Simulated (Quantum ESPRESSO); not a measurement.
**CdSe: band edges against volume**

How do the gap and the masses of CdSe follow its volume? The cell was relaxed beforehand at this level; its volume lies 2.6 % under that of the starting entry.

Calculated with Quantum ESPRESSO 7.5; DFT PBEsol, scalar-relativistic, plane waves, GBRV ultrasoft pseudopotentials.

### 1. Set-up

The structure is cubic, space group F-43m (No. 216). Conventional cell: a = 6.086 Å, b = 6.086 Å, c = 6.086 Å, α = 90.00°, β = 90.00°, γ = 90.00°. Nearest to Cd lie 4 Se at 2.64 Å. Nearest to Se lie 4 Cd at 2.64 Å. Farther neighbours and most contacts between anions are not listed.

As a file:

```cif
data_structure
_symmetry_space_group_name_H-M 'P 1'
_symmetry_Int_Tables_number 1
_cell_length_a 4.3033
_cell_length_b 4.3033
_cell_length_c 4.3033
_cell_angle_alpha 60.000
_cell_angle_beta 60.000
_cell_angle_gamma 60.000
_cell_volume 56.35
loop_
_atom_site_label
_atom_site_type_symbol
_atom_site_fract_x
_atom_site_fract_y
_atom_site_fract_z
_atom_site_occupancy
Cd1 Cd 0.00000 0.00000 0.00000 1
Se2 Se 0.25000 0.25000 0.25000 1
```

### 2. Ground state

The ground state of the cell from which the strained cells are made.

scf.in reads:

```
&control
   calculation = 'scf'
   prefix = 'x'
   outdir = './tmp'
   pseudo_dir = './pseudo'
   tprnfor = .true.
   tstress = .true.
/
&system
   ibrav = 0
   nat = 2
   ntyp = 2
   ecutwfc = 40.0
   ecutrho = 240.0
   occupations = 'fixed'
   nbnd = 11
/
&electrons
   conv_thr = 1.0d-12
   mixing_beta = 0.7
   electron_maxstep = 100
/
ATOMIC_SPECIES
 Cd    112.4140  Cd.upf
 Se     78.9710  Se.upf
CELL_PARAMETERS angstrom
     0.000000000    3.042916498    3.042916498
     3.042916498    0.000000000    3.042916498
     3.042916498    3.042916498    0.000000000
ATOMIC_POSITIONS crystal
 Cd     0.000000000   0.000000000   0.000000000
 Se     0.250000000   0.250000000   0.250000000
K_POINTS automatic
 8 8 8 0 0 0
```

Started as:

```sh
$ OMP_NUM_THREADS=1 mpirun -n 4 pw.x -nk 4 -in scf.in > scf.out
```

The program printed:

```text
Program PWSCF v.7.5

     This program is part of the open-source Quantum ESPRESSO suite
     for quantum simulation of materials; please cite
         "P. Giannozzi et al., J. Phys.:Condens. Matter 21 395502 (2009);
         "P. Giannozzi et al., J. Phys.:Condens. Matter 29 465901 (2017);
         "P. Giannozzi et al., J. Chem. Phys. 152 154105 (2020);
     in publications or presentations arising from this work. More details at

     Message from routine setup:
[...]
Computing stress (Cartesian axis) and pressure

     negative rho (up, down):  2.192E-02 0.000E+00
          total   stress  (Ry/bohr**3)                   (kbar)     P=       -0.62
  -0.00000421   0.00000000  -0.00000000           -0.62        0.00       -0.00
   0.00000000  -0.00000421  -0.00000000            0.00       -0.62       -0.00
  -0.00000000  -0.00000000  -0.00000421           -0.00       -0.00       -0.62

     Writing all to output data dir ./tmp/x.save/ :
     XML data file, charge density, pseudopotentials, collected wavefunctions

   JOB DONE.
[key lines of the parts left out:]
!    total energy              =    -157.87128341 Ry
convergence has been achieved in  13 iterations
```

Wall time 6.4 s (4 MPI ranks of Arm Neoverse V2, shared host); peak memory 0.08 GiB; 25 s of CPU time.

This step gave:

- free energy: -2147.9482 eV
- energy per atom: -1073.9741 eV
- volume per atom: 28.18 Å³
- pressure: -0.062 GPa
- gap on the ground-state mesh: 0.4486 eV

At this level the gap is 0.45 eV on the k-mesh of the self-consistent run, which can miss the band edges.

### 3. Cell, V/V0 = 1

The unstrained member of the series.

scf.in: that of step 2 with these lines changed.

```diff
@@ -14,7 +14,8 @@
    ecutrho = 240.0
-   occupations = 'fixed'
-   nbnd = 11
+   occupations = 'smearing'
+   smearing = 'gaussian'
+   degauss = 0.001
 /
 &electrons
-   conv_thr = 1.0d-12
+   conv_thr = 1.0d-10
    mixing_beta = 0.7
```

The program printed:

```text
[banner, memory and clock lines left out]
Program PWSCF v.7.5

     Message from routine setup:
     using ibrav=0 with symmetry is DISCOURAGED, use correct ibrav instead

     G-vector sticks info

     bravais-lattice index     =            0
     lattice parameter (alat)  =       8.1321  a.u.
     unit-cell volume          =     380.2741 (a.u.)^3
     number of atoms/cell      =            2
     number of atomic types    =            2
[...]
Computing stress (Cartesian axis) and pressure

     negative rho (up, down):  2.192E-02 0.000E+00
          total   stress  (Ry/bohr**3)                   (kbar)     P=       -0.59
  -0.00000399  -0.00000000  -0.00000000           -0.59       -0.00       -0.00
  -0.00000000  -0.00000399   0.00000000           -0.00       -0.59        0.00
  -0.00000000   0.00000000  -0.00000399           -0.00        0.00       -0.59

     XML data file, charge density, pseudopotentials, collected wavefunctions
[key lines of the parts left out:]
!    total energy              =    -157.87128341 Ry
the Fermi energy is     5.3424 ev
convergence has been achieved in  11 iterations
```

Elapsed: 5.8 s, on 4 MPI ranks; peak memory 0.08 GiB.

The pressure is -0.06 GPa.

The run ends at a pressure of -0.06 GPa.

### 4. Band edges, V/V0 = 1

The curvature is taken from levels at small steps around each extremum, in 13 directions and at two step lengths.

bands.in reads:

```
&control
  verbosity = 'high'
   calculation = 'bands'
   prefix = 'x'
   outdir = './tmp'
   pseudo_dir = './pseudo'
/
&system
  nbnd = 17
   ibrav = 0
   nat = 2
   ntyp = 2
   ecutwfc = 40.0
   ecutrho = 240.0
   occupations = 'smearing'
   smearing = 'gaussian'
   degauss = 0.001
/
&electrons
  diago_full_acc = .true.
  diago_thr_init = 1.0d-9
   conv_thr = 1.0d-10
   mixing_beta = 0.7
   electron_maxstep = 100
/
ATOMIC_SPECIES
 Cd    112.4140  Cd.upf
 Se     78.9710  Se.upf
CELL_PARAMETERS angstrom
     0.000000000    3.042916498    3.042916498
     3.042916498    0.000000000    3.042916498
     3.042916498    3.042916498    0.000000000
ATOMIC_POSITIONS crystal
 Cd     0.000000000   0.000000000   0.000000000
 Se     0.250000000   0.250000000   0.250000000
K_POINTS crystal
 106
   0.000000000  0.000000000  0.000000000 1
   0.000000000  0.003874362  0.003874362 1
   0.003874362  0.000000000  0.003874362 1
   0.003874362  0.003874362  0.000000000 1
   0.002739587  0.002739587  0.005479175 1
  -0.002739587  0.002739587  0.000000000 1
   0.002739587  0.005479175  0.002739587 1
  -0.002739587  0.000000000  0.002739587 1
      [... 98 more points cut here ...]
```

Started as:

```sh
$ OMP_NUM_THREADS=1 mpirun -n 4 pw.x -nk 4 -in bands.in > bands.out
```

The program printed:

```text
[banner, memory and clock lines left out]
Program PWSCF v.7.5

     Atomic positions and unit cell read from directory:
     ./tmp/x.save/

     Message from routine setup:
     using ibrav=0 with symmetry is DISCOURAGED, use correct ibrav instead

     G-vector sticks info

     bravais-lattice index     =            0
     lattice parameter (alat)  =       8.1321  a.u.
     unit-cell volume          =     380.2741 (a.u.)^3
     number of atoms/cell      =            2
     number of atomic types    =            2
     number of electrons       =        18.00
[...]
k = 0.0055-0.0000 0.0000 (  1639 PWs)   bands (ev):

    -7.4667  -2.7240  -2.7240  -2.7240  -2.3435  -2.3435   5.1691   5.1740
[...]
17.0952

          k =-0.0000 0.0055 0.0000 (  1639 PWs)   bands (ev):

[...]
17.0952

          k = 0.0000-0.0000 0.0055 (  1639 PWs)   bands (ev):

[...]
17.0952

     [... levels at further points cut ...]
          k = 0.0119-0.0119-0.0119 (  1639 PWs)   bands (ev):

    -7.4657  -2.7237  -2.7237  -2.7232  -2.3435  -2.3435   5.1046   5.1718
     5.1718   5.6890  11.0031  11.0143  11.0143  14.7552  16.2603  16.2603
    17.0732

     XML data file, pseudopotentials, collected wavefunctions
```

Run time: 16 s. Hardware: 4 MPI ranks; peak memory 0.08 GiB; 65 s of CPU time.

Principal masses from central differences at 0.008 and 0.03 1/Å; none where several bands meet, where no mass tensor could be fitted or where the gap at the point is too small for a parabola; 0.04 and 0.08 1/Å away from Γ, extrapolated to zero step, since the plane-wave count jumps with k. Band extrema:

| band | point | k1 | k2 | k3 | valleys in the zone | degeneracy | E - E_VBM (eV) | direct gap there (eV) | m1 (m_e) | m2 (m_e) | m3 (m_e) | DOS mass of one valley (m_e) | conductivity mass (m_e) | non-parabolicity (1/eV) |
| --- | --- | --- | --- | --- | --- | --- | --- | --- | --- | --- | --- | --- | --- | --- |
| conduction | Γ | 0 | 0 | 0 | 1 | 1 | 0.4486 | 0.4486 | 0.0455 | 0.0455 | 0.0455 | 0.0455 | 0.0455 | 2.1 |
| valence | Γ | 0 | 0 | 0 | 1 | 3 | 0 | 0.4486 | - | - | - | - | - | - |

The gap is 0.449 eV. Spin–orbit coupling, left out, would remix the top valence bands.

### 5. Cell, V/V0 = 0.98

The volume is imposed; shape and ions relax where symmetry leaves them free.

The cell differs from the one that the last finished run ended in (a 4.303 → 4.274 Å, b 4.303 → 4.274 Å, c 4.303 → 4.274 Å).

scf.in: that of step 3 with these lines changed.

```diff
@@ -27,5 +27,5 @@
 CELL_PARAMETERS angstrom
-     0.000000000    3.042916498    3.042916498
-     3.042916498    0.000000000    3.042916498
-     3.042916498    3.042916498    0.000000000
+     0.000000000    3.022493624    3.022493624
+     3.022493624    0.000000000    3.022493624
+     3.022493624    3.022493624    0.000000000
 ATOMIC_POSITIONS crystal
```

Started as:

```sh
$ OMP_NUM_THREADS=1 mpirun -n 4 pw.x -nk 4 -in scf.in > scf.out
```

The program printed:

```text
[banner, memory and clock lines left out]
Program PWSCF v.7.5

     Message from routine setup:
     using ibrav=0 with symmetry is DISCOURAGED, use correct ibrav instead

     G-vector sticks info

     bravais-lattice index     =            0
     lattice parameter (alat)  =       8.0775  a.u.
     unit-cell volume          =     372.6686 (a.u.)^3
     number of atoms/cell      =            2
     number of atomic types    =            2
[...]
Computing stress (Cartesian axis) and pressure

     negative rho (up, down):  2.289E-02 0.000E+00
          total   stress  (Ry/bohr**3)                   (kbar)     P=       10.54
   0.00007162   0.00000000   0.00000000           10.54        0.00        0.00
   0.00000000   0.00007162   0.00000000            0.00       10.54        0.00
   0.00000000   0.00000000   0.00007162            0.00        0.00       10.54

     XML data file, charge density, pseudopotentials, collected wavefunctions
[key lines of the parts left out:]
!    total energy              =    -157.87092870 Ry
the Fermi energy is     5.6100 ev
convergence has been achieved in  11 iterations
```

Run time: 5.7 s. Hardware: 4 MPI ranks; peak memory 0.18 GiB; 22 s of CPU time.

The pressure is 1.05 GPa.

The run ends at a pressure of 1.05 GPa.

### 6. Band edges, V/V0 = 0.98

bands.in reads:

```
&control
  verbosity = 'high'
   calculation = 'bands'
   prefix = 'x'
   outdir = './tmp'
   pseudo_dir = './pseudo'
/
&system
  nbnd = 17
   ibrav = 0
   nat = 2
   ntyp = 2
   ecutwfc = 40.0
   ecutrho = 240.0
   occupations = 'smearing'
   smearing = 'gaussian'
   degauss = 0.001
/
&electrons
  diago_full_acc = .true.
  diago_thr_init = 1.0d-9
   conv_thr = 1.0d-10
   mixing_beta = 0.7
   electron_maxstep = 100
/
ATOMIC_SPECIES
 Cd    112.4140  Cd.upf
 Se     78.9710  Se.upf
CELL_PARAMETERS angstrom
     0.000000000    3.022493624    3.022493624
     3.022493624    0.000000000    3.022493624
     3.022493624    3.022493624    0.000000000
ATOMIC_POSITIONS crystal
 Cd     0.000000000   0.000000000   0.000000000
 Se     0.250000000   0.250000000   0.250000000
K_POINTS crystal
 106
   0.000000000  0.000000000  0.000000000 1
   0.000000000  0.003848358  0.003848358 1
   0.003848358  0.000000000  0.003848358 1
   0.003848358  0.003848358  0.000000000 1
   0.002721200  0.002721200  0.005442401 1
  -0.002721200  0.002721200  0.000000000 1
   0.002721200  0.005442401  0.002721200 1
  -0.002721200  0.000000000  0.002721200 1
      [... 98 more points cut here ...]
```

Started as:

```sh
$ OMP_NUM_THREADS=1 mpirun -n 4 pw.x -nk 4 -in bands.in > bands.out
```

The program printed:

```text
[banner, memory and clock lines left out]
Program PWSCF v.7.5

     Atomic positions and unit cell read from directory:
     ./tmp/x.save/

     Message from routine setup:
     using ibrav=0 with symmetry is DISCOURAGED, use correct ibrav instead

     G-vector sticks info

     bravais-lattice index     =            0
     lattice parameter (alat)  =       8.0775  a.u.
     unit-cell volume          =     372.6686 (a.u.)^3
     number of atoms/cell      =            2
     number of atomic types    =            2
     number of electrons       =        18.00
[...]
k = 0.0054 0.0000-0.0000 (  1639 PWs)   bands (ev):

    -7.3324  -2.5457  -2.5457  -2.5457  -2.1428  -2.1428   5.4215   5.4260
[...]
17.3825

          k = 0.0000 0.0054-0.0000 (  1639 PWs)   bands (ev):

[...]
17.3825

          k =-0.0000 0.0000 0.0054 (  1639 PWs)   bands (ev):

[...]
17.3825

     [... levels at further points cut ...]
          k = 0.0118-0.0118-0.0118 (  1624 PWs)   bands (ev):

    -7.3314  -2.5453  -2.5453  -2.5449  -2.1428  -2.1428   5.3596   5.4238
     5.4238   5.9759  11.2530  11.2640  11.2640  15.0867  16.5593  16.5593
    17.3607

     XML data file, pseudopotentials, collected wavefunctions
```

Run time: 15 s. Hardware: 4 MPI ranks; peak memory 0.18 GiB.

Principal masses from central differences at 0.008 and 0.03 1/Å; none where several bands meet, where no mass tensor could be fitted or where the gap at the point is too small for a parabola; 0.04 and 0.08 1/Å away from Γ, extrapolated to zero step, since the plane-wave count jumps with k. Band extrema:

| band | point | k1 | k2 | k3 | valleys in the zone | degeneracy | E - E_VBM (eV) | direct gap there (eV) | m1 (m_e) | m2 (m_e) | m3 (m_e) | DOS mass of one valley (m_e) | conductivity mass (m_e) | non-parabolicity (1/eV) |
| --- | --- | --- | --- | --- | --- | --- | --- | --- | --- | --- | --- | --- | --- | --- |
| conduction | Γ | 0 | 0 | 0 | 1 | 1 | 0.4865 | 0.4865 | 0.0483 | 0.0483 | 0.0483 | 0.0483 | 0.0483 | 1.9 |
| valence | Γ | 0 | 0 | 0 | 1 | 3 | 0 | 0.4865 | - | - | - | - | - | - |

The gap is 0.486 eV, +38 meV against the first member of the series.

### 7. Cell, V/V0 = 1.02

The cell differs from the one that the last finished run ended in (a 4.274 → 4.332 Å, b 4.274 → 4.332 Å, c 4.274 → 4.332 Å).

scf.in: that of step 5 with these lines changed.

```diff
@@ -27,5 +27,5 @@
 CELL_PARAMETERS angstrom
-     0.000000000    3.022493624    3.022493624
-     3.022493624    0.000000000    3.022493624
-     3.022493624    3.022493624    0.000000000
+     0.000000000    3.063068850    3.063068850
+     3.063068850    0.000000000    3.063068850
+     3.063068850    3.063068850    0.000000000
 ATOMIC_POSITIONS crystal
```

Started as:

```sh
$ OMP_NUM_THREADS=1 mpirun -n 4 pw.x -nk 4 -in scf.in > scf.out
```

The program printed:

```text
[banner, memory and clock lines left out]
Program PWSCF v.7.5

     Message from routine setup:
     using ibrav=0 with symmetry is DISCOURAGED, use correct ibrav instead

     G-vector sticks info

     bravais-lattice index     =            0
     lattice parameter (alat)  =       8.1860  a.u.
     unit-cell volume          =     387.8795 (a.u.)^3
     number of atoms/cell      =            2
     number of atomic types    =            2
[...]
Computing stress (Cartesian axis) and pressure

     negative rho (up, down):  2.200E-02 0.000E+00
          total   stress  (Ry/bohr**3)                   (kbar)     P=      -10.54
  -0.00007166  -0.00000000  -0.00000000          -10.54       -0.00       -0.00
  -0.00000000  -0.00007166  -0.00000000           -0.00      -10.54       -0.00
   0.00000000  -0.00000000  -0.00007166            0.00       -0.00      -10.54

     XML data file, charge density, pseudopotentials, collected wavefunctions
[key lines of the parts left out:]
!    total energy              =    -157.87109121 Ry
the Fermi energy is     5.0846 ev
convergence has been achieved in  11 iterations
```

The job ended after 6.5 s (4 MPI ranks; peak memory 0.18 GiB; 26 s of CPU time).

The pressure is -1.05 GPa.

The run ends at a pressure of -1.05 GPa.

### 8. Band edges, V/V0 = 1.02

bands.in reads:

```
&control
  verbosity = 'high'
   calculation = 'bands'
   prefix = 'x'
   outdir = './tmp'
   pseudo_dir = './pseudo'
/
&system
  nbnd = 17
   ibrav = 0
   nat = 2
   ntyp = 2
   ecutwfc = 40.0
   ecutrho = 240.0
   occupations = 'smearing'
   smearing = 'gaussian'
   degauss = 0.001
/
&electrons
  diago_full_acc = .true.
  diago_thr_init = 1.0d-9
   conv_thr = 1.0d-10
   mixing_beta = 0.7
   electron_maxstep = 100
/
ATOMIC_SPECIES
 Cd    112.4140  Cd.upf
 Se     78.9710  Se.upf
CELL_PARAMETERS angstrom
     0.000000000    3.063068850    3.063068850
     3.063068850    0.000000000    3.063068850
     3.063068850    3.063068850    0.000000000
ATOMIC_POSITIONS crystal
 Cd     0.000000000   0.000000000   0.000000000
 Se     0.250000000   0.250000000   0.250000000
K_POINTS crystal
 106
   0.000000000  0.000000000  0.000000000 1
   0.000000000  0.003900020  0.003900020 1
   0.003900020  0.000000000  0.003900020 1
   0.003900020  0.003900020  0.000000000 1
   0.002757731  0.002757731  0.005515462 1
  -0.002757731  0.002757731  0.000000000 1
   0.002757731  0.005515462  0.002757731 1
  -0.002757731  0.000000000  0.002757731 1
      [... 98 more points cut here ...]
```

Started as:

```sh
$ OMP_NUM_THREADS=1 mpirun -n 4 pw.x -nk 4 -in bands.in > bands.out
```

The program printed:

```text
[banner, memory and clock lines left out]
Program PWSCF v.7.5

     Atomic positions and unit cell read from directory:
     ./tmp/x.save/

     Message from routine setup:
     using ibrav=0 with symmetry is DISCOURAGED, use correct ibrav instead

     G-vector sticks info

     bravais-lattice index     =            0
     lattice parameter (alat)  =       8.1860  a.u.
     unit-cell volume          =     387.8795 (a.u.)^3
     number of atoms/cell      =            2
     number of atomic types    =            2
     number of electrons       =        18.00
[...]
k = 0.0055 0.0000-0.0000 (  1639 PWs)   bands (ev):

    -7.5966  -2.8972  -2.8972  -2.8972  -2.5379  -2.5379   4.9279   4.9331
[...]
16.8183

          k = 0.0000 0.0055-0.0000 (  1639 PWs)   bands (ev):

[...]
16.8183

          k =-0.0000 0.0000 0.0055 (  1639 PWs)   bands (ev):

[...]
16.8183

     [... levels at further points cut ...]
          k = 0.0119-0.0119-0.0119 (  1654 PWs)   bands (ev):

    -7.5956  -2.8970  -2.8970  -2.8965  -2.5380  -2.5380   4.8605   4.9310
     4.9310   5.4142  10.7626  10.7739  10.7739  14.4366  15.9729  15.9729
    16.7962

     XML data file, pseudopotentials, collected wavefunctions
```

Run time: 16 s. Hardware: 4 MPI ranks; peak memory 0.18 GiB.

Principal masses from central differences at 0.008 and 0.03 1/Å; none where several bands meet, where no mass tensor could be fitted or where the gap at the point is too small for a parabola; 0.04 and 0.08 1/Å away from Γ, extrapolated to zero step, since the plane-wave count jumps with k. Band extrema:

| band | point | k1 | k2 | k3 | valleys in the zone | degeneracy | E - E_VBM (eV) | direct gap there (eV) | m1 (m_e) | m2 (m_e) | m3 (m_e) | DOS mass of one valley (m_e) | conductivity mass (m_e) | non-parabolicity (1/eV) |
| --- | --- | --- | --- | --- | --- | --- | --- | --- | --- | --- | --- | --- | --- | --- |
| conduction | Γ | 0 | 0 | 0 | 1 | 1 | 0.4113 | 0.4113 | 0.0425 | 0.0425 | 0.0425 | 0.0425 | 0.0425 | 2.3 |
| valence | Γ | 0 | 0 | 0 | 1 | 3 | 0 | 0.4113 | - | - | - | - | - | - |

The gap is 0.411 eV, -37 meV against the first member of the series.

### 9. Cell, V/V0 = 0.96

The cell differs from the one that the last finished run ended in (a 4.332 → 4.245 Å, b 4.332 → 4.245 Å, c 4.332 → 4.245 Å).

scf.in: that of step 7 with these lines changed.

```diff
@@ -27,5 +27,5 @@
 CELL_PARAMETERS angstrom
-     0.000000000    3.063068850    3.063068850
-     3.063068850    0.000000000    3.063068850
-     3.063068850    3.063068850    0.000000000
+     0.000000000    3.001790963    3.001790963
+     3.001790963    0.000000000    3.001790963
+     3.001790963    3.001790963    0.000000000
 ATOMIC_POSITIONS crystal
```

Started as:

```sh
$ OMP_NUM_THREADS=1 mpirun -n 4 pw.x -nk 4 -in scf.in > scf.out
```

The program printed:

```text
[banner, memory and clock lines left out]
Program PWSCF v.7.5

     Message from routine setup:
     using ibrav=0 with symmetry is DISCOURAGED, use correct ibrav instead

     G-vector sticks info

     bravais-lattice index     =            0
     lattice parameter (alat)  =       8.0222  a.u.
     unit-cell volume          =     365.0631 (a.u.)^3
     number of atoms/cell      =            2
     number of atomic types    =            2
[...]
Computing stress (Cartesian axis) and pressure

     negative rho (up, down):  2.275E-02 0.000E+00
          total   stress  (Ry/bohr**3)                   (kbar)     P=       22.98
   0.00015624  -0.00000000  -0.00000000           22.98       -0.00       -0.00
  -0.00000000   0.00015624   0.00000000           -0.00       22.98        0.00
  -0.00000000   0.00000000   0.00015624           -0.00        0.00       22.98

     XML data file, charge density, pseudopotentials, collected wavefunctions
[key lines of the parts left out:]
!    total energy              =    -157.86996102 Ry
the Fermi energy is     5.8878 ev
convergence has been achieved in  11 iterations
```

The job ended after 5.8 s (4 MPI ranks; peak memory 0.18 GiB).

The pressure is 2.30 GPa.

The run ends at a pressure of 2.30 GPa.

(Part 1 of 3 ends here.)

[Launcher and loader lines and one remark on files are left out of these logs.]

[Logs are printed without paths, hosts, clocks, repeated set-up lines and the standing remarks that a program may print on its own settings, such as how far it seeks lower states.]

[Hosts, paths, dates, database ids (printed as entryN), source tags and the programs' standing remarks are cut or masked in the printed files.]
